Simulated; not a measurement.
**Magnetic state of ZrMnF6 from several starts**

A self-consistent run ends on one state, which hangs on the start. Several orders of ZrMnF6 are therefore started and their energies compared.

Main program and level: unnamed code; LDA with U = 4 eV on Mn d; plane-wave spin-polarised DFT, collinear, default PAW files, self-consistent single point.

This is a report of a sequence of runs, with most program output left out.

## Step 1: Set-up

The structure is cubic, space group Fm-3m (No. 225). Conventional cell: a = 8.228 Å, b = 8.228 Å, c = 8.228 Å, α = 90.00°, β = 90.00°, γ = 90.00°. Nearest to Zr lie 6 F at 2.02 Å. Nearest to Mn lie 6 F at 2.10 Å. Nearest to F lie 1 Zr at 2.02 Å and 1 Mn at 2.10 Å. Farther neighbours and most contacts between anions are not listed.

## Step 2: Start 1: ferro +

The density is converged from the given moments; the state reached depends on that start.

All moments start parallel, the simplest order.

input.yaml reads:

```yaml
crystal:
  lattice:
    - [0.0, 4.11419773, 4.11419773]
    - [4.11419773, 0.0, 4.11419773]
    - [4.11419773, 4.11419773, 0.0]
  atoms:
    - { symbol: Zr, position: [0.5, 0.5, 0.5] }
    - { symbol: Mn, position: [0.0, 0.0, 0.0], spin: 4.5 }
    - { symbol: F, position: [0.74499932, 0.25500068, 0.25500068] }
    - { symbol: F, position: [0.25500068, 0.74499932, 0.74499932] }
    - { symbol: F, position: [0.25500068, 0.74499932, 0.25500068] }
    - { symbol: F, position: [0.74499932, 0.25500068, 0.74499932] }
    - { symbol: F, position: [0.25500068, 0.25500068, 0.74499932] }
    - { symbol: F, position: [0.74499932, 0.74499932, 0.25500068] }
magnetization:
  spin_polarized: true
kpoints:
  mp_grid: { grid: [6, 6, 6] }
hamiltonian:
  xc: lda
  hubbard:
    sites: [{ species: Mn, l: d, u_eff: 4.0 }]
    projectors: ortho-atomic
scf:
  occupations: { method: fermi_dirac, width: 0.1 }
checkpoint:
  write: ground.run
  compress: false
  write_wavefunctions: false
  write_every: 100000
```

Launch:

```console
$ dft run input.yaml --threads 4 --pin off --max-ram 8192MiB --backend cpu --events-out ev --progress --plain --runs-dir out
```

The job ended after 10 s (4 threads of Intel Xeon Platinum 8259CL at 2.50GHz (Skylake/Cascade Lake), shared host; peak memory 0.68 GiB).

Site moment by atom:

```
atom  site moment (μB)
 Zr1              0.02
 Mn2              4.22
  F3              0.02
  F4              0.02
  F5              0.02
  F6              0.02
  F7              0.02
  F8              0.02
```

The run ends ferromagnetic, with moments up to 4.22 μB.

## Step 3: Order 2, typed as antiferro q=(0,1/2,1/2) +−

Wavevectors q are in fractions of the reciprocal vectors of the first cell as typed.

Now an order with opposed moments, at the same cutoff and smearing.

The shells start from the occupation matrices of the lowest run so far, in the hope that the orders share one orbital state.

This order needs a doubled cell of 16 atoms.

input.yaml reads:

```yaml
crystal:
  lattice:
    - [0.0, 4.11419773, 4.11419773]
    - [8.22839546, 0.0, 8.22839546]
    - [8.22839546, 4.11419773, 4.11419773]
  atoms:
    - { symbol: Zr, position: [0.5, 0.0, 0.5] }
    - { symbol: Zr, position: [0.5, 0.5, 0.5] }
    - { symbol: Mn, position: [0.0, 0.0, 0.0], spin: 4.5 }
    - { symbol: Mn, position: [0.0, 0.5, 0.0], spin: -4.5 }
    - { symbol: F, position: [0.74499932, 0.0, 0.25500068] }
    - { symbol: F, position: [0.74499932, 0.5, 0.25500068] }
    - { symbol: F, position: [0.25500068, 0.0, 0.74499932] }
    - { symbol: F, position: [0.25500068, 0.5, 0.74499932] }
    - { symbol: F, position: [0.25500068, 0.24499932, 0.25500068] }
    - { symbol: F, position: [0.25500068, 0.74499932, 0.25500068] }
    - { symbol: F, position: [0.74499932, 0.75500068, 0.74499932] }
    - { symbol: F, position: [0.74499932, 0.25500068, 0.74499932] }
    - { symbol: F, position: [0.25500068, 0.75500068, 0.74499932] }
    - { symbol: F, position: [0.25500068, 0.25500068, 0.74499932] }
    - { symbol: F, position: [0.74499932, 0.24499932, 0.25500068] }
    - { symbol: F, position: [0.74499932, 0.74499932, 0.25500068] }
magnetization:
  spin_polarized: true
kpoints:
  mp_grid: { grid: [6, 3, 6] }
hamiltonian:
  xc: lda
  hubbard:
    occupation_matrices:
      a1_more:
        matrix:
          - [0.9933, 0.0, 0.0, 0.0, 0.0]
          - [0.0, 0.9977, 0.0, 0.0, 0.0]
          - [0.0, 0.0, 0.9977, 0.0, 0.0]
          - [0.0, 0.0, 0.0, 0.9933, 0.0]
          - [0.0, 0.0, 0.0, 0.0, 0.9977]
      a1_less:
        matrix:
          - [0.076, 0.0, 0.0, 0.0, 0.0]
          - [0.0, 0.0237, 0.0, 0.0, 0.0]
          - [0.0, 0.0, 0.0237, 0.0, 0.0]
          - [0.0, 0.0, 0.0, 0.076, 0.0]
          - [0.0, 0.0, 0.0, 0.0, 0.0237]
    sites:
      - { site: 2, l: d, u_eff: 4.0, starting_ns: [{ spin: up, occupation_matrix: a1_more }, { spin: down, occupation_matrix: a1_less }] }
      - { site: 3, l: d, u_eff: 4.0, starting_ns: [{ spin: up, occupation_matrix: a1_less }, { spin: down, occupation_matrix: a1_more }] }
    projectors: ortho-atomic
scf:
  occupations: { method: fermi_dirac, width: 0.1 }
  lower_state_search: "off"
checkpoint:
  write: ground.run
  compress: false
  write_wavefunctions: false
  write_every: 100000
```

It took 19 s on 4 threads; peak memory 1.5 GiB; 72 s of CPU time.

Site moment by atom:

| atom | site moment (μB) |
| --- | --- |
| Zr1 | -0.01 |
| Zr2 | 0.01 |
| Mn3 | 4.21 |
| Mn4 | -4.21 |
| F5 | 0.02 |
| F6 | -0.02 |
| F7 | 0.02 |
| F8 | -0.02 |
| F9 | -0.02 |
| F10 | 0.02 |
| F11 | -0.02 |
| F12 | 0.02 |
| F13 | -0.02 |
| F14 | 0.02 |
| F15 | -0.02 |
| F16 | 0.02 |

The run ends antiferromagnetic, with moments up to 4.21 μB, 0.0621 meV an atom below the first run in free energy.

## Step 4: Order 3, typed as antiferro q=(0,0,1/2) +−

A self-consistent run from these starting moments shows which magnetic state they lead to.

The shells start from the occupation matrices of the lowest run so far, in the hope that the orders share one orbital state.

The cell is doubled to 16 atoms to hold this order.

This run holds the same structure in another cell (b 11.637 → 5.818 Å, c 10.078 → 11.637 Å, α 30.0 → 60.0°, β 54.7 → 60.0°).

input.yaml, the sections that differ from step 3:

```yaml
crystal:
  lattice:
    - [0.0, 4.11419773, 4.11419773]
    - [4.11419773, 0.0, 4.11419773]
    - [8.22839546, 8.22839546, 0.0]
  atoms:
    - { symbol: Zr, position: [0.5, 0.5, 0.25] }
    - { symbol: Zr, position: [0.5, 0.5, 0.75] }
    - { symbol: Mn, position: [0.0, 0.0, 0.0], spin: 4.5 }
    - { symbol: Mn, position: [0.0, 0.0, 0.5], spin: -4.5 }
    - { symbol: F, position: [0.74499932, 0.25500068, 0.12750034] }
    - { symbol: F, position: [0.74499932, 0.25500068, 0.62750034] }
    - { symbol: F, position: [0.25500068, 0.74499932, 0.37249966] }
    - { symbol: F, position: [0.25500068, 0.74499932, 0.87249966] }
    - { symbol: F, position: [0.25500068, 0.74499932, 0.12750034] }
    - { symbol: F, position: [0.25500068, 0.74499932, 0.62750034] }
    - { symbol: F, position: [0.74499932, 0.25500068, 0.37249966] }
    - { symbol: F, position: [0.74499932, 0.25500068, 0.87249966] }
    - { symbol: F, position: [0.25500068, 0.25500068, 0.37249966] }
    - { symbol: F, position: [0.25500068, 0.25500068, 0.87249966] }
    - { symbol: F, position: [0.74499932, 0.74499932, 0.12750034] }
    - { symbol: F, position: [0.74499932, 0.74499932, 0.62750034] }
kpoints:
  mp_grid: { grid: [6, 6, 3] }
# magnetization, hamiltonian, scf, checkpoint: as in step 3
```

Elapsed: 17 s, on 4 threads; peak memory 1.4 GiB; 60 s of CPU time.

Site moment by atom:

| atom | site moment (μB) |
| --- | --- |
| Zr1 | 0.00 |
| Zr2 | 0.00 |
| Mn3 | 4.21 |
| Mn4 | -4.21 |
| F5 | 0.02 |
| F6 | -0.02 |
| F7 | -0.02 |
| F8 | 0.02 |
| F9 | 0.02 |
| F10 | -0.02 |
| F11 | -0.02 |
| F12 | 0.02 |
| F13 | -0.02 |
| F14 | 0.02 |
| F15 | 0.02 |
| F16 | -0.02 |

The run ends antiferromagnetic, with moments up to 4.21 μB, 0.162 meV an atom below the first run in free energy.

## Step 5: Run 4 (antiferro q=(0,1/2,1/2) +−)

An open shell under U can end in several orbital states, so this order is run again from the occupation matrices of the lowest run so far.

input.yaml reads:

```yaml
crystal:
  lattice:
    - [0.0, 4.11419773, 4.11419773]
    - [8.22839546, 0.0, 8.22839546]
    - [8.22839546, 4.11419773, 4.11419773]
  atoms:
    - { symbol: Zr, position: [0.5, 0.0, 0.5] }
    - { symbol: Zr, position: [0.5, 0.5, 0.5] }
    - { symbol: Mn, position: [0.0, 0.0, 0.0], spin: 4.5 }
    - { symbol: Mn, position: [0.0, 0.5, 0.0], spin: -4.5 }
    - { symbol: F, position: [0.74499932, 0.0, 0.25500068] }
    - { symbol: F, position: [0.74499932, 0.5, 0.25500068] }
    - { symbol: F, position: [0.25500068, 0.0, 0.74499932] }
    - { symbol: F, position: [0.25500068, 0.5, 0.74499932] }
    - { symbol: F, position: [0.25500068, 0.24499932, 0.25500068] }
    - { symbol: F, position: [0.25500068, 0.74499932, 0.25500068] }
    - { symbol: F, position: [0.74499932, 0.75500068, 0.74499932] }
    - { symbol: F, position: [0.74499932, 0.25500068, 0.74499932] }
    - { symbol: F, position: [0.25500068, 0.75500068, 0.74499932] }
    - { symbol: F, position: [0.25500068, 0.25500068, 0.74499932] }
    - { symbol: F, position: [0.74499932, 0.24499932, 0.25500068] }
    - { symbol: F, position: [0.74499932, 0.74499932, 0.25500068] }
magnetization:
  spin_polarized: true
kpoints:
  mp_grid: { grid: [6, 3, 6] }
hamiltonian:
  xc: lda
  hubbard:
    occupation_matrices:
      a1_more:
        matrix:
          - [0.9932, 0.0, 0.0, 0.0, 0.0]
          - [0.0, 0.9977, 0.0, 0.0, 0.0]
          - [0.0, 0.0, 0.9977, 0.0, 0.0]
          - [0.0, 0.0, 0.0, 0.9932, 0.0]
          - [0.0, 0.0, 0.0, 0.0, 0.9977]
      a1_less:
        matrix:
          - [0.0762, 0.0, 0.0, 0.0, 0.0]
          - [0.0, 0.0237, 0.0, 0.0, 0.0]
          - [0.0, 0.0, 0.0237, 0.0, 0.0]
          - [0.0, 0.0, 0.0, 0.0762, 0.0]
          - [0.0, 0.0, 0.0, 0.0, 0.0237]
    sites:
      - { site: 2, l: d, u_eff: 4.0, starting_ns: [{ spin: up, occupation_matrix: a1_more }, { spin: down, occupation_matrix: a1_less }] }
      - { site: 3, l: d, u_eff: 4.0, starting_ns: [{ spin: up, occupation_matrix: a1_less }, { spin: down, occupation_matrix: a1_more }] }
    projectors: ortho-atomic
scf:
  occupations: { method: fermi_dirac, width: 0.1 }
  lower_state_search: "off"
checkpoint:
  write: ground.run
  compress: false
  write_wavefunctions: false
  write_every: 100000
```

It took 20 s on 4 threads; peak memory 1.5 GiB; 74 s of CPU time.

The run ends antiferromagnetic, with moments up to 4.21 μB, 0.0621 meV an atom below the first run in free energy.

It ends on the same state as the earlier run of this order.

## Step 6: Order 5, typed as ferro +

The same order again, its shells started from the orbital state of the lowest run.

input.yaml reads:

```yaml
crystal:
  lattice:
    - [0.0, 4.11419773, 4.11419773]
    - [4.11419773, 0.0, 4.11419773]
    - [4.11419773, 4.11419773, 0.0]
  atoms:
    - { symbol: Zr, position: [0.5, 0.5, 0.5] }
    - { symbol: Mn, position: [0.0, 0.0, 0.0], spin: 4.5 }
    - { symbol: F, position: [0.74499932, 0.25500068, 0.25500068] }
    - { symbol: F, position: [0.25500068, 0.74499932, 0.74499932] }
    - { symbol: F, position: [0.25500068, 0.74499932, 0.25500068] }
    - { symbol: F, position: [0.74499932, 0.25500068, 0.74499932] }
    - { symbol: F, position: [0.25500068, 0.25500068, 0.74499932] }
    - { symbol: F, position: [0.74499932, 0.74499932, 0.25500068] }
magnetization:
  spin_polarized: true
kpoints:
  mp_grid: { grid: [6, 6, 6] }
hamiltonian:
  xc: lda
  hubbard:
    occupation_matrices:
      a1_more:
        matrix:
          - [0.9932, 0.0, 0.0, 0.0, 0.0]
          - [0.0, 0.9977, 0.0, 0.0, 0.0]
          - [0.0, 0.0, 0.9977, 0.0, 0.0]
          - [0.0, 0.0, 0.0, 0.9932, 0.0]
          - [0.0, 0.0, 0.0, 0.0, 0.9977]
      a1_less:
        matrix:
          - [0.0762, 0.0, 0.0, 0.0, 0.0]
          - [0.0, 0.0237, 0.0, 0.0, 0.0]
          - [0.0, 0.0, 0.0237, 0.0, 0.0]
          - [0.0, 0.0, 0.0, 0.0762, 0.0]
          - [0.0, 0.0, 0.0, 0.0, 0.0237]
    sites:
      - { site: 1, l: d, u_eff: 4.0, starting_ns: [{ spin: up, occupation_matrix: a1_more }, { spin: down, occupation_matrix: a1_less }] }
    projectors: ortho-atomic
scf:
  occupations: { method: fermi_dirac, width: 0.1 }
  lower_state_search: "off"
checkpoint:
  write: ground.run
  compress: false
  write_wavefunctions: false
  write_every: 100000
```

Wall time 5.6 s (4 threads); peak memory 0.67 GiB; 19 s of CPU time.

The run ends ferromagnetic, with moments up to 4.22 μB.

It ends on the same state as the earlier run of this order.

## Step 7: Energies of the orders

Lowest of the starts tried; no proof of the ground state. Ranking, by row:

```
               typed order        final state  order kept  energy over the lowest (meV an atom)  energy (meV a magnetic atom)  largest moment (μB)  net moment (μB a cell)  atoms
  antiferro q=(0,0,1/2) +-  antiferromagnetic         yes                                     0                             0                4.214                       0     16
antiferro q=(0,1/2,1/2) +-  antiferromagnetic         yes                                   0.1                         0.802                4.215                       0     16
                   ferro +      ferromagnetic         yes                                 0.162                         1.299                4.215                       5      8
```

## Step 8: Against a Heisenberg model

Couplings from a run on the lowest state (constrained moments), the nearest shells, then any above a tenth of the largest J:

```
 pair  distance (Å)  mean J (meV)  range within the shell (meV)
Mn–Mn          5.82       -0.0318                             0
Mn–Mn          8.23       -0.0795                             0
```

With E = −Σ J e·e over ordered pairs, summed pair by pair out to 10.08 Å, the orders cost (meV a magnetic atom):

```
               typed order  self-consistent  from the couplings
  antiferro q=(0,0,1/2) +-              0.0                 0.0
antiferro q=(0,1/2,1/2) +-              0.8                 0.8
                   ferro +              1.3                 1.3
```

## Step 9: Results

| Quantity | Value |
| --- | --- |
| lowest state found | antiferromagnetic (typed antiferro q=(0,0,1/2) +−) |
| largest site moment in that state | 4.21 μB |
| net moment a cell in that state | 0 μB |
| next state | antiferromagnetic, 0.802 meV a magnetic atom higher |

In words: Of the runs that finished, the antiferromagnetic state from the start «antiferro q=(0,0,1/2) +−» lies lowest, with moments up to 4.21 μB, 0.80 meV a magnetic atom below the next, another antiferromagnetic state. The two lowest states lie so close that the mesh, the functional or spin–orbit coupling could swap them. The moments on Mn change by no more than 1 % between the orders, so they keep their size. The couplings rank the orders as the self-consistent runs do; the largest miss is 0.0427 meV, on an order at 1.30 meV.

What this leaves open: Only 3 distinct end states were reached, which is no proof of the ground state: further patterns and wavevectors are not in the ranking. The cell is a computed entry of a database, at its computed volume; whether it is the phase that this substance takes at low temperature was not checked, so the results belong to this structure alone. The program's own search for lower states was off in the run that this rests on.

[Logs and program files are shortened in this print: banners, set-up blocks, solver, clock and traceback lines can be left out without a mark of their own.]

[Logs are printed without paths, hosts, clocks, repeated set-up lines and the standing remarks that a program may print on its own settings, such as how far it seeks lower states.]

[Hosts, paths, dates, database ids (printed as entryN), source tags and the programs' standing remarks are cut or masked in the printed files.]

[Where a cell is said to come from a database of computed structures, the database is the Materials Project.]
